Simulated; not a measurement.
# Lattice dynamics of HfPbO3 (Pm-3m)

Aim: the phonons of HfPbO3 (Pm-3m) at a cell relaxed beforehand at this level.

Calculated with an electronic-structure code; DFT PBEsol, scalar-relativistic, plane waves, PAW; PAW set soft_1.

## 1. Set-up

It takes space group Pm-3m (No. 221, cubic). Conventional cell: a = 4.119 Å, b = 4.119 Å, c = 4.119 Å, α = 90.00°, β = 90.00°, γ = 90.00°. Nearest to Hf lie 6 O at 2.06 Å. Pb has 12 O at 2.91 Å nearest. Nearest to O lie 2 Hf at 2.06 Å. Farther neighbours and most contacts between anions are not listed.

## 2. Zone-centre response

The cell comes from relaxations at this level that are not shown. The zone centre is the only wavevector solved here; it holds the modes that light can see, as far as symmetry allows. The response to a homogeneous field gives the Born charges and the dielectric tensor, and its change with displacement the Raman tensors.

input.yaml

```yaml
crystal:
  lattice:
    - [4.1192472419, 0.0, 0.0]
    - [0.0, 4.1192472419, 0.0]
    - [0.0, 0.0, 4.1192472419]
  atoms:
    - { symbol: Hf, position: [0.5, 0.5, 0.5] }
    - { symbol: Pb, position: [0.0, 0.0, 0.0] }
    - { symbol: O, position: [0.0, 0.5, 0.5] }
    - { symbol: O, position: [0.5, 0.0, 0.5] }
    - { symbol: O, position: [0.5, 0.5, 0.0] }
kpoints:
  mp_grid: { grid: [12, 12, 12] }
hamiltonian:
  xc: pbesol
  pseudopotentials: { kind: paw, paw: { folder: soft_1 }, xc_functional: pbe }
scf:
  occupations: { method: fixed }
output:
  eigenvalues: true
phonons:
  method: dfpt
  dielectric: true
  rigid_motions: translations
  raman: true
```

Started as:

```
> dft run input.yaml --threads 4 --pin off --max-ram 10240MiB --backend cpu --events-out ev --progress --plain --runs-dir out
```

Numbers of over 12 decimals in the logs are rounded to 6 here.

The program printed:

```text
Engine: dft, aarch64-unknown-linux-gnu
Pseudopotentials: kind: paw
Pseudopotential: Hf, paw, valence charge 26, recommended cutoff 420 eV (normal), soft_1/Hf.paw
Pseudopotential: Pb, paw, valence charge 14, recommended cutoff 420 eV (normal), soft_1/Pb.paw
Pseudopotential: O, paw, valence charge 6, recommended cutoff 420 eV (normal), soft_1/O.paw
Functional definition: PBEsol
  exchange = pbesol_x
  correlation = pbesol_c
Crystal: 5 atoms, lattice volume = 69.896 Å³
Basis set: ecut = 420 eV, 1357 PW (Γ), exchange–correlation on 60×60×60 points (8 copies of the dense FFT grid, shifted against one another)
Bands: 35, of which v1, the nominal top of the filled ones, is band 29 counted from 1 (28 counted from 0)
Symmetry: 48 space group operations
k-points: 518 of 1728 (irreducible under 2 space group operations, time reversal used)
Non-local potential: Hf, projectors of the file, l = 0: 3, l = 1: 2, l = 2: 2, l = 3: 3
Non-local potential: Pb, projectors of the file, l = 0: 2, l = 1: 2, l = 2: 2, l = 3: 1
Non-local potential: O, projectors of the file, l = 0: 2, l = 1: 2, l = 2: 1
PAW form: soft (Blöchl's): semilocal exchange-correlation on the pseudo side does not see the compensation charge
PAW frozen core: Hf, regenerated for the run's functional, and the local potential with it (the file was generated under x = pbe(κ = 0.804, μ = 0.219515), c = pbe(β = 0.066725))
PAW frozen core: Pb, regenerated for the run's functional, and the local potential with it (the file was generated under x = pbe(κ = 0.804, μ = 0.219515), c = pbe(β = 0.066725))
PAW frozen core: O, regenerated for the run's functional, and the local potential with it (the file was generated under x = pbe(κ = 0.804, μ = 0.219515), c = pbe(β = 0.066725))
PAW one-centre angular grid: Hf, 590 points (default); XC on 64 Gauss nodes
PAW one-centre angular grid: Pb, 590 points (default); XC on 64 Gauss nodes
PAW one-centre angular grid: O, 110 points (default); XC on 64 Gauss nodes
Initial density: superposition of atomic densities (chi_scale 0.1, normalization cell, long waves kept (reshape's long-wave potential 0.01 eV rms))
Initial wavefunctions: pseudopotential atomic-orbital guess
Functional: x = pbesol(κ = 0.804, μ = 0.123457), c = pbesol(β = 0.046)
SCF iter   1: F=—  HF=-29047.035969 eV  |F-HF|=—  |Δ(HF+E_count)|=         —  Δρ=9.24e-2  dr2=9.34e0  ethr=3.10e-3  ⟨swp⟩=4.3  Hψ=57342  notcnv=0  defer=1508
preconditioner: auto → Resta (q_TF=auto, 2.645 Å⁻¹)  ε∞=5.2  [insulator: Δε(μ)=1.546 eV  Ē_g=15.396 eV  n_scr=26 (ndim 8)  ℏωp=31.4 eV  f_vac=0.000  ε∞_Penn≈5.2]
SCF iter   2: F=—  HF=-29044.560342 eV  |F-HF|=—  |Δ(HF+E_count)|=    2.48e0  Δρ=4.23e-2  dr2=2.41e0  ethr=3.10e-3  ⟨swp⟩=3.0  Hψ=40526  notcnv=0  defer=1749
SCF iter   3: F=—  HF=-29043.760578 eV  |F-HF|=—  |Δ(HF+E_count)|=   8.00e-1  Δρ=3.10e-2  dr2=6.72e-1  ethr=3.10e-3  ⟨swp⟩=2.9  Hψ=40285  notcnv=0  defer=1781
SCF iter   4: F=—  HF=-29043.469997 eV  |F-HF|=—  |Δ(HF+E_count)|=   2.91e-1  Δρ=9.32e-3  dr2=4.95e-2  ethr=1.16e-3  ⟨swp⟩=2.4  Hψ=39220  notcnv=0  defer=1951
SCF iter   5: F=—  HF=-29043.475387 eV  |F-HF|=—  |Δ(HF+E_count)|=   5.39e-3  Δρ=5.47e-3  dr2=1.84e-2  ethr=8.53e-5  ⟨swp⟩=3.2  Hψ=34610  notcnv=0  defer=2032
SCF iter   6: F=—  HF=-29043.471007 eV  |F-HF|=—  |Δ(HF+E_count)|=   4.38e-3  Δρ=1.04e-3  dr2=1.04e-3  ethr=3.18e-5  ⟨swp⟩=2.2  Hψ=28865  notcnv=0  defer=2036
SCF iter   7: F=—  HF=-29043.470954 eV  |F-HF|=—  |Δ(HF+E_count)|=   5.29e-5  Δρ=4.71e-4  dr2=1.44e-4  ethr=1.79e-6  ⟨swp⟩=2.1  Hψ=33380  notcnv=0  defer=2049
SCF iter   8: F=—  HF=-29043.471042 eV  |F-HF|=—  |Δ(HF+E_count)|=   8.85e-5  Δρ=7.87e-5  dr2=4.22e-6  ethr=2.48e-7  ⟨swp⟩=2.0  Hψ=31872  notcnv=0  defer=1805
SCF iter   9: F=—  HF=-29043.471052 eV  |F-HF|=—  |Δ(HF+E_count)|=   9.17e-6  Δρ=1.90e-5  dr2=2.32e-7  ethr=7.28e-9  ⟨swp⟩=2.0  Hψ=32313  notcnv=0  defer=865
SCF iter  10: F=—  HF=-29043.471052 eV  |F-HF|=—  |Δ(HF+E_count)|=   3.67e-9  Δρ=2.55e-6  dr2=4.77e-9  ethr=4.01e-10  ⟨swp⟩=2.2  Hψ=29566  notcnv=0  defer=864
SCF iter  11: F=—  HF=-29043.471052 eV  |F-HF|=—  |Δ(HF+E_count)|=   1.80e-9  Δρ=1.04e-6  dr2=9.35e-10  ethr=8.23e-12  ⟨swp⟩=2.1  Hψ=28966  notcnv=0  defer=864
SCF iter  12: F=-29043.471052 eV  HF=-29043.471052 eV  |F-HF|=7.28e-12  |Δ(HF+E_count)|=  1.35e-10  Δρ=1.43e-7  dr2=1.44e-11  ethr=1.00e-12  ⟨swp⟩=12.1  Hψ=126291  notcnv=0
SCF 1 converged in 12 iterations: F = -29043.471052 eV  dr2 = 1.44e-11
  greatest PAW one-centre occupation: 0.999 electrons in one spin orbital (limit 2), on the Hf atom at site 0 (counted from 0), in its partial waves of l = 0
DFPT response loops at Γ: preconditioner auto → none (the input reference at scf.mixing.eps_inf says where Resta's filter doesn't serve); β = 0.50; Broyden in place of MSR1
── the response to a field inside a basis, on 12×12×12 k-points: an SCF that follows is theirs, and a resumed run solves both again ──
Bands: 30, of which v1, the nominal top of the filled ones, is band 29 counted from 1 (28 counted from 0)
k-points: 56
Initial density: handed on by an earlier stage of this run
Initial wavefunctions: pseudopotential atomic-orbital guess (no wavefunctions were taken with the density)
Eigensolver: Dense (56 Hₖ)
SCF iter   1: F=—  HF=-29043.450282 eV  |F-HF|=—  |Δ(HF+E_count)|=         —  Δρ=3.26e-4  dr2=1.25e-5  ethr=1.00e-1
preconditioner: auto → Resta (q_TF=auto, 2.645 Å⁻¹)  ε∞=6.2  [insulator: Δε(μ)=2.535 eV  Ē_g=14.636 eV  n_scr=26 (ndim 8)  ℏωp=33.2 eV  f_vac=0.004  ε∞_Penn≈6.2]
SCF iter   2: F=—  HF=-29043.450279 eV  |F-HF|=—  |Δ(HF+E_count)|=   3.44e-6  Δρ=1.67e-4  dr2=7.82e-6  ethr=2.15e-8
SCF iter   3: F=—  HF=-29043.450279 eV  |F-HF|=—  |Δ(HF+E_count)|=   1.58e-7  Δρ=8.62e-5  dr2=1.14e-6  ethr=1.35e-8
SCF iter   4: F=—  HF=-29043.450279 eV  |F-HF|=—  |Δ(HF+E_count)|=   1.40e-7  Δρ=5.10e-6  dr2=7.59e-9  ethr=1.96e-9
SCF iter   5: F=—  HF=-29043.450279 eV  |F-HF|=—  |Δ(HF+E_count)|=   1.49e-8  Δρ=2.91e-6  dr2=4.11e-9  ethr=1.31e-11
SCF iter   6: F=—  HF=-29043.450279 eV  |F-HF|=—  |Δ(HF+E_count)|=   4.40e-9  Δρ=8.19e-7  dr2=1.94e-10  ethr=7.09e-12
SCF iter   7: F=-29043.450279 eV  HF=-29043.450279 eV  |F-HF|=0.00e0  |Δ(HF+E_count)|=  1.46e-10  Δρ=1.38e-7  dr2=1.18e-11  ethr=1.00e-12
SCF 1 converged in 7 iterations: F = -29043.450279 eV  dr2 = 1.18e-11
DFPT response loops at Γ: mixed as the last ones told, above
DFPT response loops at Γ: mixed as the last ones told, above
SCF converged after 12 iterations
Free energy (F): -29043.471052 eV
Harris-Foulkes:  -29043.471052 eV  (|F-HF|=7.28e-12)
Internal energy: -29043.471052 eV  (E = F + TS)
E sigma→0 (E₀):  -29043.471052 eV
Fermi energy:    10.999067 eV
--- Per-component energies (eV) ---
  E_band       = -87.800536
  E_kinetic    = 1200.219404
  E_local      = -9383.699002  (includes V_loc(G=0)·N_el)
  E_nonlocal   = 537.156812
  E_hartree    = 4343.659631
  E_xc         = -681.925250
  E_vxc        = -665.892148  (∫ρ·V_xc dr)
  E_paw        = -18289.889735  (= ΣΔE_a)
  E_vpaw       = -462.907027  (= ΣTr[D̂ρ^β])
  E_aug_tail   = 0.002334  (compensation charges beyond the density's cutoff)
  E_ewald      = -6770.414334
  E_core_change = 1.419090  (= ΣΔE_core)
  E_smearing   = -0.000000  (= −TS)
  E_closure    = -0.000000  (closes the sum)
  Σ components = -29043.471052   (vs F -29043.471052, Δ=0.00e0)
--- Band table (eV; the first three rows and the last of 518) ---
  k-point 0: bands = [... 25 lower, 9.9845, 10.6338, 10.6338, 10.6338, 15.2000, 15.2000, 15.2000, 17.6031, ... 2 higher]
  k-point 1: bands = [... 25 lower, 9.9672, 10.4328, 10.6121, 10.6121, 15.2036, 15.3471, 15.3471, 17.1515, ... 2 higher]
  k-point 2: bands = [... 25 lower, 9.9202, 10.0529, 10.5781, 10.5781, 15.2134, 15.7159, 15.7159, 16.2495, ... 2 higher]
  k-point 517: bands = [... 25 lower, 7.0520, 10.9461, 10.9461, 10.9461, 16.8350, 16.8350, 16.8350, 19.1371, ... 2 higher]
--- Phonons (Γ-DFPT): 4 representative perturbations + reference, on 518 of 1728 k-points (Σ response iterations 16) ---
  k mesh reduced under 2 symmetry operations, with k and −k counted as one. Each operation leaves every solved perturbation unchanged. A smaller set is not considered because the run solves the response to a homogeneous field
  ASR residual: 7.000e-5 → 0.000e0 eV/Å²; symmetrization residual: 1.206e-5 eV/Å²
  ASR residual per site (eV/Å²): 2.75e-5 3.52e-5 7.00e-5 7.00e-5 7.00e-5
  Γ frequencies (cm⁻¹): -119.12 -119.12 -119.12 0.00 0.00 0.00 108.70 108.70 108.70 140.84 140.84 140.84 568.90 568.90 568.90
  ε∞ (high-frequency dielectric tensor):
        6.762493     0.000000     0.000000
        0.000000     6.762493     0.000000
        0.000000     0.000000     6.762493
  softest optical mode at Γ: -119.12 cm⁻¹; the repairs (sum rule, projections) moved no ω² at Γ by more than (2.07 cm⁻¹)²
  Born effective charges Z* (e; rows j = field, columns β = displacement):
    site 0:
         5.71244    0.00000   -0.00000
         0.00000    5.71244    0.00000
         0.00000    0.00000    5.71244
    site 1:
         3.92839    0.00000   -0.00000
        -0.00000    3.92839    0.00000
        -0.00000    0.00000    3.92839
    site 2:
        -4.65857   -0.00000   -0.00000
        -0.00000   -2.49113    0.00000
         0.00000    0.00000   -2.49113
    site 3:
        -2.49113    0.00000    0.00000
         0.00000   -4.65857    0.00000
         0.00000    0.00000   -2.49113
    site 4:
        -2.49113    0.00000   -0.00000
         0.00000   -2.49113   -0.00000
         0.00000   -0.00000   -4.65857
  Z* charge neutrality: 1.015e-3 e pre-enforcement
  solved inside a basis spanned on kpoints, on 12×12×12 k-points transformed towards the longest dipole: ε∞ is read to err by 1.9e-2, Z* by 2.8e-2 e (field_mesh: kpoints solves on kpoints); Z* is corrected for what the basis lacks
  Raman tensors (in the event stream and the table raman_tensors.tsv): an entry may err by 4.8e-3 Å², one of the second-order susceptibility by 7.1e-19 pm/V (basis, points and sum rule); their sum over the sites missed zero by 1.573e-20 Å² ahead of its enforcement
  optical modes at Γ without the LO–TO term, one row a degenerate level:
      ω (cm⁻¹)  modes    IR ((D/Å)²/amu)  static Raman (Å⁴/amu)  depolarisation
       -119.12      3            68.4890                 0.0000               —
        108.70      3             0.0000                 0.0000               —
        140.84      3            35.8419                 0.0000               —
        568.90      3            61.0551                 0.0000               —
  optical modes at Γ + LO–TO along q̂ = [1.0000, 0.0000, 0.0000]:
      ω (cm⁻¹)  modes    IR ((D/Å)²/amu)  static Raman (Å⁴/amu)  depolarisation
       -119.12      2            45.6594                 0.0000               —
         76.45      1             0.4158                 0.0000               —
        108.70      3             0.0000                 0.0000               —
        140.84      2            23.8946                 0.0000               —
        331.42      1            14.4284                 0.0000               —
        568.90      2            40.7034                 0.0000               —
        679.98      1            40.2845                 0.0000               —
  optical modes at Γ + LO–TO along q̂ = [0.0000, 1.0000, 0.0000]:
      ω (cm⁻¹)  modes    IR ((D/Å)²/amu)  static Raman (Å⁴/amu)  depolarisation
       -119.12      2            45.6594                 0.0000               —
         76.45      1             0.4158                 0.0000               —
        108.70      3             0.0000                 0.0000               —
        140.84      2            23.8946                 0.0000               —
        331.42      1            14.4284                 0.0000               —
        568.90      2            40.7034                 0.0000               —
        679.98      1            40.2845                 0.0000               —
  optical modes at Γ + LO–TO along q̂ = [0.0000, 0.0000, 1.0000]:
      ω (cm⁻¹)  modes    IR ((D/Å)²/amu)  static Raman (Å⁴/amu)  depolarisation
       -119.12      2            45.6594                 0.0000               —
         76.45      1             0.4158                 0.0000               —
        108.70      3             0.0000                 0.0000               —
        140.84      2            23.8946                 0.0000               —
        331.42      1            14.4284                 0.0000               —
        568.90      2            40.7034                 0.0000               —
        679.98      1            40.2845                 0.0000               —
```

The job ended after 9.5 min (4 threads of Arm Neoverse V1, shared host; peak memory 4.8 GiB).

In the SCF lines HF is the Harris–Foulkes energy and dr2 the Hartree energy of the density residual, in eV; the loop may stop once dr2 is under the threshold and the program's other checks hold. Hψ counts applications of the Hamiltonian.

Numbers from this step:

| Property | Result |
| --- | --- |
| gap on the k-mesh | 2.380 eV |
| volume per atom | 13.98 Å³ |
| sum-rule residual before enforcement | 7.00e-5 eV/Å² |
| miss of the charge sum rule | 0.001015 e |
| estimated error of the dielectric tensor | 0.01888 |
| estimated error of the Born charges | 0.02753 e |
| point group | m-3m |
| highest optical mode at the zone centre (no LO-TO term) | 568.9 cm⁻¹ |
| lowest optical zone-centre mode | -119.1 cm⁻¹ |
| mean high-frequency dielectric constant | 6.763 |
| largest Born charge (third of the trace) | 5.712 e |
| top of the zone-centre spectrum with the field | 680.0 cm⁻¹ |

Without the LO-TO term. Patterns of degenerate modes are one choice out of their space. Modes at Γ, with each element's share of the kinetic energy (negative means imaginary):

```csv
mode,frequency (cm⁻¹),symmetry,Hf %,Pb %,O %
1,-119.1,T1u,5,33,62
2,-119.1,T1u,5,33,62
3,-119.1,T1u,5,33,62
4,0.0,acoustic,41,48,11
5,0.0,acoustic,41,48,11
6,0.0,acoustic,41,48,11
7,108.7,T2u,0,0,100
8,108.7,T2u,0,0,100
9,108.7,T2u,0,0,100
10,140.8,T1u,51,19,30
11,140.8,T1u,51,19,29
12,140.8,T1u,51,19,29
13,568.9,T1u,2,0,98
14,568.9,T1u,2,0,98
15,568.9,T1u,2,0,98
```

Displacements in mode 3 (-119.1 cm⁻¹), the largest set to 1:
```
Hf1  0.02 -0.06 -0.13
Pb2 -0.05  0.13  0.30
O3   0.07 -0.44 -1.00
O4   0.15 -0.20 -1.00
O5   0.15 -0.44 -0.45
```

Displacements in mode 9 (108.7 cm⁻¹), the largest set to 1:
```
Hf1  0.00  0.00  0.00
Pb2  0.00  0.00  0.00
O3   0.00  0.09 -1.00
O4   0.09  0.00  1.00
O5  -0.09 -0.09  0.00
```

Optical modes at the zone centre, without and with the macroscopic field of the longitudinal modes; each column is sorted by frequency, so a row need not hold one and the same mode. Modes with and without the field, by row:

```csv
rank among optical modes,no field (cm⁻¹),"q along (1, 0, 0) (cm⁻¹)"
1,-119.1,-119.1
2,-119.1,-119.1
3,-119.1,76.5
4,108.7,108.7
5,108.7,108.7
6,108.7,108.7
7,140.8,140.8
8,140.8,140.8
9,140.8,331.4
10,568.9,568.9
11,568.9,568.9
12,568.9,680
```

Born charge (rows field, columns displacement) (e), principal values of the symmetric part by kind of site:

```csv
atom,atoms with these values,low,middle,high,mean
Hf1,1,5.71,5.71,5.71,5.71
Pb2,1,3.93,3.93,3.93,3.93
O3,3,-4.66,-2.49,-2.49,-3.21
```

In full for O3:

```
-4.66  0.00  0.00
 0.00 -2.49  0.00
 0.00  0.00 -2.49
```

High-frequency dielectric tensor:

```
6.76 0.00 0.00
0.00 6.76 0.00
0.00 0.00 6.76
```

Transverse modes; imaginary modes are left out. Infrared lines, with heights relative to the strongest:

```csv
position (cm⁻¹),label,relative intensity
109,T2u,0.0
141,T1u,59
569,T1u,100
```

Before it was imposed, the acoustic sum rule was missed by 7.0e-5 eV/Å² and the charge sum rule by 0.0010 e. Small misses are needed for a sound result but don't prove that mesh and cutoff are converged. The lowest optical mode is imaginary, 119.1i cm⁻¹, so the energy falls along it.

## 3. Isotope substitution, element Hf, natural mass 178.486 amu

An isotope changes the mass and not the force constants, so no new electronic calculation is needed; the shifts show which modes move this element.

The same force constants with the mass of Hf changed from 178.486 to 173.940 u (phonopy, no LO-TO term). Both lists are sorted by frequency; levels can cross, so a row need not hold one and the same mode. Modes under 3 cm⁻¹ are left out. Isotope shifts, by row:

```csv
q,rank,natural mass (cm⁻¹),changed mass (cm⁻¹)
0 0 0,1,-119.1,-119.2
0 0 0,2,-119.1,-119.2
0 0 0,3,-119.1,-119.2
0 0 0,7,108.7,108.7
0 0 0,8,108.7,108.7
0 0 0,9,108.7,108.7
0 0 0,10,140.8,141.8
0 0 0,11,140.8,141.8
0 0 0,12,140.8,141.8
0 0 0,13,568.9,569.1
0 0 0,14,568.9,569.1
0 0 0,15,568.9,569.1
```

A mode of this element alone would shift by +1.30 %. The highest zone-centre frequency without the field goes from 568.9 to 569.1 cm⁻¹ (+0.0 %).

## 4. Isotope substitution, element O, natural mass 15.999 amu

The same for O, from 16.00 to 18.00 u.

A mode of this element alone would shift by -5.72 %. The highest zone-centre frequency without the field goes from 568.9 to 537.1 cm⁻¹ (-5.6 %).

## 5. Another isotope, element Pb, natural mass 207.2 amu

The same for Pb, from 207.20 to 203.97 u.

The same force constants with the mass of Pb changed from 207.200 to 203.973 u (phonopy, no LO-TO term). Both lists are sorted by frequency; levels can cross, so a row need not hold one and the same mode. Modes under 3 cm⁻¹ are left out. Isotope shifts, by row:

```csv
q,rank,natural mass (cm⁻¹),changed mass (cm⁻¹)
0 0 0,1,-119.1,-119.4
0 0 0,2,-119.1,-119.4
0 0 0,3,-119.1,-119.4
0 0 0,7,108.7,108.7
0 0 0,8,108.7,108.7
0 0 0,9,108.7,108.7
0 0 0,10,140.8,141.1
0 0 0,11,140.8,141.1
0 0 0,12,140.8,141.1
0 0 0,13,568.9,568.9
0 0 0,14,568.9,568.9
0 0 0,15,568.9,568.9
```

A mode of this element alone would shift by +0.79 %. The highest zone-centre frequency without the field goes from 568.9 to 568.9 cm⁻¹ (+0.0 %).

## 6. What came out

```json
{
  "space group (within 0.01 Å)": "Pm-3m",
  "volume per atom": "14.0 Å³",
  "gap on the k-mesh": "2.38 eV",
  "highest optical mode at the zone centre (no LO-TO term)": "569 cm⁻¹",
  "top of the zone-centre spectrum with the field": "680 cm⁻¹",
  "lowest optical zone-centre mode": "-119 cm⁻¹",
  "mean high-frequency dielectric constant": "6.76",
  "largest Born charge (third of the trace)": "5.71 e",
  "imaginary modes at Γ (the only wavevector solved)": "yes"
}
```

**Reading.** A zone-centre mode is imaginary (119.1i cm⁻¹), so this structure is not a minimum of the energy. Without the field, the optical modes at Γ span -119 to 569 cm⁻¹ (negative means imaginary). No dispersion was computed. The highest mode in this list at Γ, 568.9 cm⁻¹, is mostly motion of O (98 % of the kinetic energy). With the macroscopic field of the longitudinal modes the top of the zone-centre spectrum lies at 680 cm⁻¹, against 569 cm⁻¹ without it. Among the real modes, the strongest infrared line is at 569 cm⁻¹. Spin-orbit coupling is left out, which can matter for the heavy elements here. The PAW files were made for PBE and serve the other functionals too. These are harmonic frequencies at zero temperature: anharmonic shifts, linewidths and thermal expansion are left out.

[Logs are printed without paths, hosts, clocks, repeated set-up lines and the standing remarks that a program may print on its own settings, such as how far it seeks lower states.]

[Hosts, paths, dates, database ids (printed as entryN), source tags and the programs' standing remarks are cut or masked in the printed files.]
